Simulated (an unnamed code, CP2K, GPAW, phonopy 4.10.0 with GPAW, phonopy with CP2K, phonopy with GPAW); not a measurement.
# Ta (Im-3m): phonons from several programs, part 2 of 2

Aim: the phonons of Ta (Im-3m) from the forces of several programs and bases.

unnamed code; DFT PBE, scalar-relativistic, plane waves, PAW (first level; the others are named where they enter).

So far. Step 4 (Tight relaxation): The pressure is down to 1.1e-5 GPa, small enough for phonons. Step 5 (Reference phonons by linear response): The lowest mode on the 3×3×3 mesh, acoustic ones at Γ apart, lies at 78 cm⁻¹.

## Step 6: Displaced cells, GPAW PBE szp(dzp)

Moving one atom of a 3×3×3 supercell by 0.02 Å and reading all forces gives a row of force constants; symmetry keeps the number of cells small. Atomic orbitals (szp(dzp)) on a grid make a smaller and less complete basis than plane waves.

This step: DFT PBE, scalar-relativistic, numerical atomic orbitals (szp(dzp)), GPAW PAW setups (GPAW 26.7.0).

File forces.py:

```python
import os
import numpy as np
from ase.io import read, write
from gpaw import GPAW, FermiDirac
from glob import glob
from ase.parallel import parprint, world

def calculator(label):
    return GPAW(mode='lcao', basis='szp(dzp)', h=0.2, xc='PBE', kpts={'size': (6, 6, 6), 'gamma': True},
                occupations=FermiDirac(0.1), convergence={'density': 1e-7}, maxiter=200, txt=label + '.txt')

forces = []
for name in sorted(glob('POSCAR-*')):
    atoms = read(name, format='vasp')
    atoms.calc = calculator(name.replace('POSCAR', 'disp'))
    forces.append(atoms.get_forces())
    parprint(name, 'energy', round(atoms.get_potential_energy(), 6), 'eV  largest force', round(float(abs(forces[-1]).max()), 5), 'eV/A', flush=True)
if world.rank == 0:
    np.save('forces.npy', np.array(forces))
```

File POSCAR:

```
Ta
 1.0000000000000000
     1.6596865129147982    1.6596865129147982    1.6596865129147982
    -1.6596865129147982    1.6596865129147982    1.6596865129147982
    -1.6596865129147982   -1.6596865129147982    1.6596865129147982
 Ta 
   1
Direct
  0.0000000000000000  0.0000000000000000  0.0000000000000000
```

File displace.py:

```python
import phonopy
from phonopy.interface.calculator import read_crystal_structure, write_supercells_with_displacements

cell, info = read_crystal_structure('POSCAR', interface_mode='vasp')
ph = phonopy.Phonopy(cell, supercell_matrix=[3, 3, 3], primitive_matrix='P')
ph.generate_displacements(distance=0.02)
write_supercells_with_displacements('vasp', ph.supercell, ph.supercells_with_displacements)
ph.save('phonopy_disp.yaml')
print(len(ph.supercells_with_displacements), 'displaced supercells of', len(ph.supercell), 'atoms')
```

Run with:

```sh
python displace.py
mpirun -n 4 gpaw python forces.py
```

The log of the run:

```text
POSCAR-001 energy -256.868185 eV  largest force 0.11113 eV/A
```

Hardware: 4 MPI ranks of Arm Neoverse V1, shared host.

The largest force component is 0.11 eV/Å.

## Step 7: From forces to phonons, GPAW PBE szp(dzp)

Forces over shifts give the constants, symmetry fills in the rest, and the drift of the forces is removed so that the acoustic modes vanish at Γ. Only wavevectors that fit the supercell are exact.

File phonons.py:

```python
import numpy as np
import phonopy

ph = phonopy.load('phonopy_disp.yaml', produce_fc=False, is_nac=False)
f = np.load('forces.npy')
ph.forces = f - f.mean(axis=1, keepdims=True)
ph.produce_force_constants()
ph.symmetrize_force_constants()
ph.run_mesh([3, 3, 3], is_gamma_center=True)
for q, w, x in zip(ph.mesh.qpoints, ph.mesh.weights, ph.mesh.frequencies):
    print('q', np.round(q, 4), 'weight', w, 'THz', np.round(x, 3))
ph.run_mesh([15, 15, 15], is_gamma_center=True)
ph.run_thermal_properties(temperatures=[100, 300], cutoff_frequency=0.05)
for t, F, S, C in zip(*ph.thermal_properties.thermal_properties):
    print(f'T {t:.0f} K  F {F:.3f} kJ/mol  S {S:.3f} J/K/mol  Cv {C:.3f} J/K/mol')
```

Run with:

```sh
python phonons.py
```

The log of the run:

```text
q [0. 0. 0.] weight 1 THz [-0.  0.  0.]
q [0.3333 0.     0.    ] weight 12 THz [2.329 3.235 4.097]
q [-0.3333  0.3333  0.    ] weight 8 THz [2.586 4.069 4.069]
q [0.3333 0.3333 0.3333] weight 6 THz [4.36  4.373 4.373]
T 100 K  F 1.519 kJ/mol  S 15.642 J/K/mol  Cv 19.666 J/K/mol
T 300 K  F -4.468 kJ/mol  S 40.516 J/K/mol  Cv 24.257 J/K/mol
```

Worked out from the results:

```
mean frequency                                                     : 117 cm⁻¹
Debye temperature (second moment)                                  : 224 K
logarithmic mean frequency                                         : 113.1 cm⁻¹
lowest mode on the q mesh (acoustic ones at the zone centre apart) : 77.69 cm⁻¹
zero-point energy per atom                                         : 21.76 meV
heat capacity at 300 K                                             : 24.27 J/(mol atoms K)
vibrational entropy at 300 K                                       : 40.55 J/(mol atoms K)
```

Frequencies (cm⁻¹) at each irreducible wavevector; negative means imaginary. Frequencies by wavevector:

| q (fractions) | star | mode 1 | mode 2 | mode 3 |
| --- | --- | --- | --- | --- |
| 0 0 0 | 1 | 0 | 0 | 0 |
| 0.3333 0 0 | 12 | 77.69 | 107.9 | 136.7 |
| -0.3333 0.3333 0 | 8 | 86.27 | 135.7 | 135.7 |
| 0.3333 0.3333 0.3333 | 6 | 145.4 | 145.9 | 145.9 |

Phonopy, no LO-TO term. The phonon branches at the labelled points (cm⁻¹):

| point | branch 1 | branch 2 | branch 3 |
| --- | --- | --- | --- |
| Γ | 0 | 0 | 0 |
| halfway | 125 | 126 | 126 |
| H | 158 | 158 | 158 |
| halfway | 128 | 144 | 161 |
| N | 82 | 120 | 156 |
| halfway | 68 | 92 | 113 |
| Γ | 0 | 0 | 0 |
| halfway | 86 | 86 | 124 |
| P | 102 | 102 | 102 |
| halfway | 108 | 150 | 150 |
| H | 158 | 158 | 158 |
| jump to P | 102 | 102 | 102 |
| halfway | 82 | 111 | 139 |
| N | 82 | 120 | 156 |

The phonon branches as a text plot (rows in cm⁻¹):

```
    158 |          ************                        ****     *
    151 |         *   ***                            **  *     *
    145 |        *       *     *                    *   *     *
    138 |       *       *       *
    131 |                 **                **         *     *
    124 |      *         *  *              *  *    *  *
    118 |                    **                   *         *  **
    111 |     *           *    ***        *    * *   *     * **
    104 |                                       *          **
     98 |                  *      *      *    **    *      *
     91 |    *              *    *          **   *          *
     84 |                    **            *      **         ****
     77 |                      ** **    * *
     71 |   *                    *       *
     64 |                         **
     57 |
     50 |  *                       *   **
     44 |                           *
     37 |                           *  *
     30 |                           *
     24 | *                          *
     17 |                            *
     10 |
      3 |*                            *
         Γ           H       N        Γ         P        H|P    N
```

Harmonic thermodynamic functions per atom, summed by phonopy over a mesh off the zone centre; melting is ignored. Thermodynamic functions:

| T (K) | F_vib (meV/atom) | S (J/mol-atom/K) | C_V (J/mol-atom/K) |
| --- | --- | --- | --- |
| 0 | 21.76 | 0 | 0 |
| 50 | 21.09 | 4.819 | 10.82 |
| 100 | 15.72 | 15.66 | 19.67 |
| 200 | -9.06 | 30.85 | 23.45 |
| 300 | -46.37 | 40.55 | 24.27 |
| 400 | -92.2 | 47.57 | 24.56 |
| 500 | -144.5 | 53.07 | 24.7 |
| 600 | -201.9 | 57.58 | 24.77 |
| 700 | -263.6 | 61.4 | 24.82 |
| 800 | -329 | 64.72 | 24.85 |
| 900 | -397.6 | 67.64 | 24.87 |
| 1000 | -469.1 | 70.27 | 24.88 |

The highest mode goes from 155 cm⁻¹ in the first level to 161 cm⁻¹ in the same cell.

## Step 8: The two compared: unnamed-code PBE and GPAW PBE szp(dzp)

Modes are matched by rank at each shared wavevector, so modes of unlike symmetry can be paired where their order differs.

Numbers from this step:

- root-mean-square difference: 5.11 cm⁻¹
- largest difference: 8.96 cm⁻¹
- root-mean-square difference on the path: 5.3 cm⁻¹
- largest difference on the path: 11.1 cm⁻¹

Mode numbers are those of the first run; the acoustic modes at Γ are left out. Frequencies side by side, by row:

| q (reciprocal lattice) | mode | unnamed-code PBE (cm⁻¹) | GPAW PBE szp(dzp) (cm⁻¹) |
| --- | --- | --- | --- |
| 0 0 0.3333 | 1 | 78.01 | 77.69 |
| 0 0 0.3333 | 2 | 108.3 | 107.9 |
| 0 0 0.3333 | 3 | 127.7 | 136.7 |
| 0 0.3333 -0.3333 | 1 | 86.23 | 86.27 |
| 0 0.3333 -0.3333 | 2 | 128.1 | 135.7 |
| 0 0.3333 -0.3333 | 3 | 128.1 | 135.7 |
| 0.3333 0.3333 0.3333 | 1 | 140.3 | 145.4 |
| 0.3333 0.3333 0.3333 | 2 | 143.4 | 145.9 |
| 0.3333 0.3333 0.3333 | 3 | 143.4 | 145.9 |

Lines: unnamed-code PBE. Phonon branches along the path, in cm⁻¹:

| point | branch 1 | branch 2 | branch 3 |
| --- | --- | --- | --- |
| Γ | 0 | 0 | 0 |
| halfway | 120 | 125 | 125 |
| H | 154 | 154 | 154 |
| halfway | 126 | 142 | 154 |
| N | 82 | 120 | 145 |
| halfway | 69 | 92 | 106 |
| Γ | 0 | 0 | 0 |
| halfway | 85 | 85 | 117 |
| P | 93 | 93 | 93 |
| halfway | 109 | 144 | 144 |
| H | 154 | 154 | 154 |
| P | 93 | 93 | 93 |
| halfway | 79 | 108 | 128 |
| N | 82 | 120 | 145 |

The same for GPAW PBE szp(dzp):

| point | branch 1 | branch 2 | branch 3 |
| --- | --- | --- | --- |
| Γ | 0 | 0 | 0 |
| H | 158 | 158 | 158 |
| N | 82 | 120 | 156 |
| Γ | 0 | 0 | 0 |
| P | 102 | 102 | 102 |
| H | 158 | 158 | 158 |
| P | 102 | 102 | 102 |
| N | 82 | 120 | 156 |

The first set of phonon branches as a text plot (rows in cm⁻¹):

```
    158 |             ***
    151 |         ****** ***                          *****
    145 |        **    ***  ***                      *  *       *
    138 |       **             *                    *          *
    131 |       *       * **                           *      *
    124 |      *         *  *   *           *         *      *
    118 |      *             **            * *     *           **
    111 |     *                **             *   *  *      * *
    104 |     *           *      *        *    *             *
     98 |                  *                     *  *      **
     91 |    *              *    **      *  *****          *
     84 |                    **            *     *          *   *
     77 |                      ** **      *       **         ***
     71 |   *                    *      **
     64 |                         **
     57 |
     50 |  *                       *   **
     44 |  *
     37 |                           *  *
     30 |                           *
     24 | *
     17 |                            *
     10 |
      3 |*                            *
         Γ           H       N        Γ         P         P     N
```

Differences on the mesh leave out the acoustic modes at Γ and count each listed wavevector once.

The largest difference on the solved modes is 9.0 cm⁻¹, 5.8 % of the first level's highest frequency, between 128 and 137 cm⁻¹ as paired by rank.

## Step 9: The ladder

Results are set side by side.

No LO-TO term in any row; the CPU times of displaced-cell rows hold their relaxation where they had one. Ladder, by row:

| level | volume (Å³/atom) | highest (cm⁻¹) | mean of the real modes (cm⁻¹) | deepest imaginary point, path included (cm⁻¹; 0: none) | zero-point energy (eV/cell) | CPU time (s) | supercell |
| --- | --- | --- | --- | --- | --- | --- | --- |
| unnamed-code PBE | 18.29 | 155.4 | 113.4 | 0 | 0.02109 | 159.9 | 3x3x3 |
| GPAW PBE szp(dzp) | 18.29 | 161.4 | 117 | 0 | 0.02176 | – | 3x3x3 |

The highest mode spans 155.4 to 161.4 cm⁻¹ over the rows.

## Step 10: Summary of results

```
space group after relaxation                                                     : Im-3m
volume per atom                                                                  : 18.3 Å³
lowest mode on the q mesh (acoustic ones at the zone centre apart) (first level) : 78.0 cm⁻¹
zero-point energy per atom (first level)                                         : 21.1 meV
heat capacity at 300 K (first level)                                             : 24.3 J/(mol atoms K)
highest frequency, unnamed-code PBE                                                    : 155.4 cm⁻¹
highest frequency, GPAW PBE szp(dzp)                                             : 161.4 cm⁻¹
```

What this shows: In the first level's cell, GPAW PBE szp(dzp) misses unnamed-code PBE by 3.3 % of its highest frequency (root mean square). With unnamed-code PBE, Ta is stable on the wavevectors solved, and its spectrum reaches 155 cm⁻¹. Where modes are paired by rank, a crossing of modes can hide larger changes than these shares show. Run on this crystal but set aside and not shown: CP2K PBE DZVP-MOLOPT-SR-GTH (a grid too coarse for forces; it missed the first level by 27 % in the root mean square). These are harmonic frequencies at zero temperature: anharmonic shifts and linewidths and thermal expansion are left out. Spin-orbit coupling is left out, which can matter for the heavy elements here. In a metal the frequencies hang on the k mesh and the smearing, most of all near Kohn anomalies. The q mesh stands for a supercell only 8.6 Å across, so branches between the solved wavevectors are rough. The electrons are smeared by 0.1 eV in the forces, which acts like an electron temperature; in a metal or semimetal, modes can move by several per cent with it and with the k mesh.

[Host names and launcher messages were left out of these logs when they were recorded.]

[Logs are printed without paths, hosts, clocks, repeated set-up lines and the standing remarks that a program may print on its own settings, such as how far it seeks lower states.]

[Hosts, paths, dates, database ids (printed as entryN), source tags and the programs' standing remarks are cut or masked in the printed files.]
